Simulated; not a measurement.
# Band extrema and thermoelectric coefficients of AlN

How do electrons and holes move in AlN? Find the band edges, their curvature and the transport coefficients against doping.

Calculated with an electronic-structure code; DFT LDA, scalar-relativistic, plane waves, PAW.

Most raw output is cut from this account.

The database entry behind the starting cell differs from later determinations by our own check (inner coordinate u about 0.002 short), so it need not match the best structure at ambient conditions.

### Step 1. Starting point

It takes space group P6_3mc (No. 186, hexagonal). The conventional cell has a = 3.113 Å, b = 3.113 Å, c = 4.981 Å, α = 90.00°, β = 90.00°, γ = 120.00°. Nearest to Al lie 4 N at 1.89 Å. Nearest to N lie 4 Al at 1.89 Å. Farther neighbours and most contacts between anions are not listed.

### Step 2. A first look on a coarse mesh

A coarse mesh with broad smearing shows cheaply whether there is a gap and how far the cell is from rest. The later settings follow from it.

The input, input.yaml:

```yaml
crystal:
  lattice:
    - [3.113, 0.0, 0.0]
    - [-1.5565, 2.695937, 0.0]
    - [0.0, 0.0, 4.981]
  atoms:
    - { symbol: Al, position: [0.333333, 0.666667, 0.0] }
    - { symbol: Al, position: [0.666667, 0.333333, 0.5] }
    - { symbol: "N", position: [0.333333, 0.666667, 0.38] }
    - { symbol: "N", position: [0.666667, 0.333333, 0.88] }
kpoints:
  mp_grid: { grid: [6, 6, 4] }
hamiltonian:
  xc: lda
scf:
  occupations: { method: gaussian, width: 0.1 }
output:
  forces: true
  stress: true
  eigenvalues: true
```

On the command line:

```console
$ dft run input.yaml --threads 16 --pin off --max-ram 61440MiB --backend cuda --events-out ev --progress --plain --runs-dir out
```

The job ended after 2 s (1 × NVIDIA GB200 with 16 threads of Arm Neoverse V2, shared host; peak memory 0.97 GiB; 2 s of CPU time).

A gap read on the k-mesh alone can miss the band edges.

This step gave:

- free energy: -1779.6973 eV
- pressure: -4.660 GPa
- energy per atom: -444.9243 eV
- volume per atom: 10.45 Å³
- VBM k: 0, 0, 0
- CBM k: 0, 0, 0
- gap on the ground-state mesh: 4.239 eV
- direct gap on the ground-state mesh: 4.239 eV

Force by atom:

| atom | x (eV/Å) | y (eV/Å) | z (eV/Å) | size |
| --- | --- | --- | --- | --- |
| Al1 | 0.000 | 0.000 | -0.118 | 0.118 |
| Al2 | 0.000 | 0.000 | -0.118 | 0.118 |
| N3 | 0.000 | 0.000 | 0.118 | 0.118 |
| N4 | 0.000 | 0.000 | 0.118 | 0.118 |

The cell starts stretched (-4.7 GPa), and the mesh shows a gap of 4.24 eV.

### Step 3. Relaxation

Gaps and masses hang on the geometry, which is therefore relaxed at this level first.

input.yaml, the sections that differ from step 2:

```yaml
kpoints:
  mp_grid: { grid: [9, 9, 6] }
scf:
  occupations: { method: gaussian, width: 0.02 }
relax:
  adjacent_minimum: "off"
  f_tol: 0.005
  max_steps: 80
  cell: { stress_tol: 0.05 }
# crystal, hamiltonian, output: as in step 2
```

Elapsed: 4.1 s, on 1 × NVIDIA GB200 with 16 threads; peak memory 1 GiB; 8.7 s of CPU time.

The steps of the relaxation:

| step | energy less that of the first step (eV) | largest force component (eV/Å) | pressure (GPa) | volume (Å³) |
| --- | --- | --- | --- | --- |
| 1 | 0.0000 | 0.1166 | -4.65 | 41.80 |
| 2 | -0.0130 | 0.0910 | -2.30 | 41.32 |
| 3 | -0.0188 | 0.0310 | 0.13 | 40.85 |
| 4 | -0.0189 | 0.0022 | 0.02 | 40.86 |
| 5 | -0.0189 | 0.0004 | 0.00 | 40.87 |
| 6 | -0.0154 | 0.0003 | -0.15 | 40.87 |
| 7 | -0.0156 | 0.0000 | 0.00 | 40.84 |
| 8* | -0.0154 | 0.0001 | -0.01 | 40.84 |

Relaxation steps marked * repeat the geometry before them on a plane-wave basis chosen anew for their cell, so energy and pressure can jump there. The log counts 2 steps on a newly chosen plane-wave basis, not all of them marked here; energy and pressure can jump at such steps.

Forces are held to the 12 operations that the run works with; a distortion that breaks them can't arise in this run.

| conventional cell, symmetrised | before | after | change |
| --- | --- | --- | --- |
| a (Å) | 3.113 | 3.089 | -0.8 % |
| b (Å) | 3.113 | 3.089 | -0.8 % |
| c (Å) | 4.981 | 4.943 | -0.8 % |
| volume (Å³/atom) | 10.45 | 10.21 | -2.3 % |

Final coordinates:

```xyz
4
Lattice="3.0888 0.0000 0.0000 -1.5444 2.6749 0.0000 0.0000 0.0000 4.9433" Properties=species:S:1:pos:R:3 pbc="T T T"
Al    0.0000    1.7833   -0.0049
Al    1.5444    0.8916    2.4668
N     0.0000    1.7833    1.8834
N     1.5444    0.8916    4.3550
```

Numbers from this step:

```yaml
free_energy: -1779.7142 eV
pressure: -0.005272 GPa
energy_per_atom: -444.9285 eV
volume_per_atom: 10.21 Å³
gap_on_the_ground_state_mesh: 4.416 eV
direct_gap_on_the_ground_state_mesh: 4.416 eV
```

The relaxation ends with a largest force component of 6.8e-5 eV/Å and a pressure of -0.01 GPa.

### Step 4. Tighter thresholds

The runs that follow take small differences, which need a base closer to rest than an ordinary relaxation gives.

The input, input.yaml:

```yaml
crystal:
  lattice:
    - [3.0887565816, 0.0, 0.0]
    - [-1.5443782908, 2.6749416658, 0.0]
    - [0.0, 0.0, 4.9433143071]
  atoms:
    - { symbol: Al, position: [0.3333333333, 0.6666666667, -0.0009915993] }
    - { symbol: Al, position: [0.6666666667, 0.3333333333, 0.4990084007] }
    - { symbol: "N", position: [0.3333333333, 0.6666666667, 0.3809915993] }
    - { symbol: "N", position: [0.6666666667, 0.3333333333, 0.8809915993] }
kpoints:
  mp_grid: { grid: [9, 9, 6] }
hamiltonian:
  xc: lda
scf:
  occupations: { method: fixed }
output:
  forces: true
  stress: true
  eigenvalues: true
relax:
  adjacent_minimum: "off"
  f_tol: 0.001
  max_steps: 60
  cell: { stress_tol: 0.01 }
```

It took 3.5 s on 1 × NVIDIA GB200 with 16 threads; peak memory 0.93 GiB; 3.2 s of CPU time.

Little changed from the start: no atom moved by 0.005 Å and no cell edge by 0.1 %.

This step gave:

```yaml
pressure: -0.005271 GPa
```

### Step 5. Band mesh and path

Transport needs the bands over the whole zone. They are solved at fixed density on 18×18×10 points, with empty bands.

input.yaml, the sections that differ from step 4:

```yaml
kpoints:
  mp_grid: { grid: [9, 9, 6] }
  band_path:
    path:
      - [[0.0, 0.0, 0.0], [0.5, 0.0, 0.0], [0.33333333, 0.33333333, 0.0], [0.0, 0.0, 0.0], [0.0, 0.0, 0.5], [0.5, 0.0, 0.5], [0.33333333, 0.33333333, 0.5], [0.0, 0.0, 0.5]]
      - [[0.5, 0.0, 0.5], [0.5, 0.0, 0.0]]
      - [[0.33333333, 0.33333333, 0.0], [0.33333333, 0.33333333, 0.5]]
    npoints: 8
scf:
  occupations: { method: gaussian, width: 0.01 }
  n_extra_bands: 10
output:
  eigenvalues: true
  boltztrap: { nscf_kmesh: [18, 18, 10] }
checkpoint:
  read: start.run
  write: ck
  compress: false
  write_wavefunctions: false
  write_every: 100000
# crystal, hamiltonian: as in step 4
# relax: removed
```

Wall time 1.6 s (1 × NVIDIA GB200 with 16 threads); peak memory 0.93 GiB.

Electronic bands along the path, in eV, zero at the Fermi level of the run; v1 is the highest filled band, c1 the lowest empty one:

| point | v4 | v3 | v2 | v1 | c1 | c2 | c3 | c4 |
| --- | --- | --- | --- | --- | --- | --- | --- | --- |
| Γ | -3.10 | -2.44 | -2.44 | -2.21 | 2.21 | 4.53 | 8.45 | 8.90 |
| halfway | -4.70 | -3.82 | -2.66 | -2.64 | 4.08 | 5.38 | 5.87 | 7.86 |
| M | -5.63 | -4.35 | -4.04 | -2.92 | 3.53 | 3.53 | 6.07 | 8.07 |
| halfway | -5.38 | -5.28 | -4.13 | -3.78 | 3.21 | 4.88 | 6.71 | 7.85 |
| K | -6.06 | -4.74 | -4.65 | -4.65 | 2.72 | 6.10 | 7.46 | 7.46 |
| halfway | -5.64 | -3.94 | -3.14 | -2.81 | 4.72 | 5.20 | 6.31 | 6.95 |
| Γ | -3.10 | -2.44 | -2.44 | -2.21 | 2.21 | 4.53 | 8.45 | 8.90 |
| halfway | -3.00 | -3.00 | -2.54 | -2.54 | 3.14 | 4.66 | 8.10 | 8.87 |
| A | -2.78 | -2.78 | -2.78 | -2.78 | 4.40 | 4.40 | 8.13 | 8.13 |
| halfway | -3.85 | -3.85 | -3.28 | -3.28 | 4.33 | 4.33 | 7.32 | 7.32 |
| L | -3.71 | -3.71 | -3.60 | -3.60 | 3.07 | 3.07 | 7.01 | 7.01 |
| halfway | -5.04 | -5.04 | -3.16 | -3.16 | 3.92 | 3.92 | 6.96 | 6.96 |
| H | -6.19 | -6.19 | -3.02 | -3.02 | 5.15 | 5.15 | 5.63 | 5.63 |
| halfway | -4.10 | -4.10 | -3.46 | -3.46 | 4.51 | 4.51 | 7.30 | 7.30 |
| A | -2.78 | -2.78 | -2.78 | -2.78 | 4.40 | 4.40 | 8.13 | 8.13 |
| jump to L | -3.71 | -3.71 | -3.60 | -3.60 | 3.07 | 3.07 | 7.01 | 7.01 |
| halfway | -4.83 | -4.17 | -3.44 | -3.17 | 2.81 | 3.64 | 7.11 | 7.29 |
| M | -5.63 | -4.35 | -4.04 | -2.92 | 3.53 | 3.53 | 6.07 | 8.07 |
| jump to K | -6.06 | -4.74 | -4.65 | -4.65 | 2.72 | 6.10 | 7.46 | 7.46 |
| halfway | -6.74 | -5.25 | -3.72 | -3.72 | 3.58 | 5.96 | 6.45 | 6.45 |
| H | -6.19 | -6.19 | -3.02 | -3.02 | 5.15 | 5.15 | 5.63 | 5.63 |

On this path the gap is direct, 4.42 eV, with the valence top at Γ and the conduction bottom at Γ.

### Step 6. Locating the extrema

An extremum need not lie on a mesh point. Small steps around each candidate give slope and curvature, and a Newton step moves towards the true extremum.

input.yaml, the sections that differ from step 5:

```yaml
kpoints:
  mp_grid: { grid: [9, 9, 6] }
output:
  eigenvalues: true
  eigenstates:
    kpoints:
      - [0.0, -0.5, 0.3]
      - [0.031241758, -0.515620879, 0.3]
      - [0.0, -0.472943844, 0.3]
      - [0.0, -0.5, 0.35]
      - [0.022091259, -0.491914038, 0.3]
      - [0.022091259, -0.530177221, 0.3]
      - [0.022091259, -0.511045629, 0.335355339]
      - [0.022091259, -0.511045629, 0.264644661]
      - [0.0, -0.480868409, 0.335355339]
      - [0.0, -0.480868409, 0.264644661]
      - [-0.031241758, -0.484379121, 0.3]
      - [0.0, -0.527056156, 0.3]
      - [0.0, -0.5, 0.25]
      - [-0.022091259, -0.508085962, 0.3]
      - [-0.022091259, -0.469822779, 0.3]
      - [-0.022091259, -0.488954371, 0.264644661]
      - [-0.022091259, -0.488954371, 0.335355339]
      - [0.0, -0.519131591, 0.264644661]
      - [0.0, -0.519131591, 0.335355339]
# crystal, hamiltonian, scf, checkpoint: as in step 5
```

Elapsed: 1.4 s, on 1 × NVIDIA GB200 with 16 threads; peak memory 0.93 GiB; 2 s of CPU time.

### Step 7. Locating the extrema

input.yaml, the sections that differ from step 6:

```yaml
output:
  eigenvalues: true
  eigenstates:
    kpoints:
      - [0.0, -0.5, 0.333948986]
      - [0.010413919, -0.50520696, 0.333948986]
      - [0.0, -0.490981281, 0.333948986]
      - [0.0, -0.5, 0.350615653]
      - [0.007363753, -0.497304679, 0.333948986]
      - [0.007363753, -0.510059074, 0.333948986]
      - [0.007363753, -0.503681876, 0.345734099]
      - [0.007363753, -0.503681876, 0.322163873]
      - [0.0, -0.493622803, 0.345734099]
      - [0.0, -0.493622803, 0.322163873]
      - [-0.010413919, -0.49479304, 0.333948986]
      - [0.0, -0.509018719, 0.333948986]
      - [0.0, -0.5, 0.317282319]
      - [-0.007363753, -0.502695321, 0.333948986]
      - [-0.007363753, -0.489940926, 0.333948986]
      - [-0.007363753, -0.496318124, 0.322163873]
      - [-0.007363753, -0.496318124, 0.345734099]
      - [0.0, -0.506377197, 0.322163873]
      - [0.0, -0.506377197, 0.345734099]
# crystal, kpoints, hamiltonian, scf, checkpoint: as in step 6
```

Run time: 1.4 s. Hardware: 1 × NVIDIA GB200 with 16 threads; peak memory 0.9 GiB.

### Step 8. Curvature at the band edges

Central differences along 13 directions give the curvature at each extremum. Two step lengths are used, which the caption names.

input.yaml, the sections that differ from step 7:

```yaml
output:
  eigenvalues: true
  eigenstates:
    kpoints:
      - [0.0, 0.0, 0.0]
      - [0.003932727, -0.001966364, 0.0]
      - [0.0, 0.003405842, 0.0]
      - [0.0, 0.0, 0.006294023]
      - [0.002780858, 0.001017865, 0.0]
      - [0.002780858, -0.003798723, 0.0]
      - [0.002780858, -0.001390429, 0.004450547]
      - [0.002780858, -0.001390429, -0.004450547]
      [... 204 more points cut here ...]
# crystal, kpoints, hamiltonian, scf, checkpoint: as in step 7
```

Elapsed: 2.2 s, on 1 × NVIDIA GB200 with 16 threads; peak memory 0.93 GiB.

This step gave:

```yaml
gap: 4.417 eV
least_direct_gap_at_the_extrema: 4.417 eV
```

Principal masses from central differences at 0.008 and 0.03 1/Å; none where several bands meet, where no mass tensor could be fitted or where the gap at the point is too small for a parabola. Band extrema:

| band | point | k1 | k2 | k3 | valleys in the zone | degeneracy | E - E_VBM (eV) | direct gap there (eV) | m1 (m_e) | m2 (m_e) | m3 (m_e) | DOS mass of one valley (m_e) | conductivity mass (m_e) | non-parabolicity (1/eV) |
| --- | --- | --- | --- | --- | --- | --- | --- | --- | --- | --- | --- | --- | --- | --- |
| conduction | (0,0,0) | 0 | 0 | 0 | 1 | 1 | 4.417 | 4.417 | 0.309 | 0.32 | 0.32 | 0.316 | 0.316 | - |
| conduction | (0.33,0.33,0) | 0.3333 | 0.3333 | 0 | 2 | 1 | 4.924 | 7.366 | 0.388 | 0.63 | 0.63 | 0.536 | 0.522 | - |
| conduction | (0,-0.5,0.33) | 0 | -0.5 | 0.3337 | 6 | 1 | 4.916 | 6.021 | 0.405 | 0.451 | 0.816 | 0.53 | 0.507 | - |
| valence | (0,0,0) | 0 | 0 | 0 | 1 | 1 | 0 | 4.417 | 0.255 | 4.59 | 4.59 | 1.75 | 0.687 | - |

Cartesian directions of the cell. Directional masses, by row:

| band | point | branch from the edge | offset from the edge (eV) | m along 100 (m_e) | m along 010 (m_e) | m along 001 (m_e) | m along 110 (m_e) | m along 101 (m_e) | m along 011 (m_e) | m along 111 (m_e) |
| --- | --- | --- | --- | --- | --- | --- | --- | --- | --- | --- |
| conduction | (0,0,0) | 1 | 0 | 0.32 | 0.32 | 0.309 | 0.32 | 0.314 | 0.314 | 0.316 |
| conduction | (0.33,0.33,0) | 1 | 0 | 0.632 | 0.632 | 0.39 | 0.632 | 0.479 | 0.479 | 0.52 |
| conduction | (0,-0.5,0.33) | 1 | 0 | 0.451 | 0.816 | 0.405 | 0.581 | 0.427 | 0.541 | 0.507 |
| valence | (0,0,0) | 1 | 0 | 4.41 | 4.41 | 0.254 | 4.41 | 0.481 | 0.481 | 0.697 |

The refined gap is 4.417 eV, within a few meV of the value on the ground-state mesh.

(Part 1 of 2 ends here.)

[Launcher and loader lines and one remark on files are left out of these logs.]

[Logs are printed without paths, hosts, clocks, repeated set-up lines and the standing remarks that a program may print on its own settings, such as how far it seeks lower states.]

[Hosts, paths, dates, database ids (printed as entryN), source tags and the programs' standing remarks are cut or masked in the printed files.]
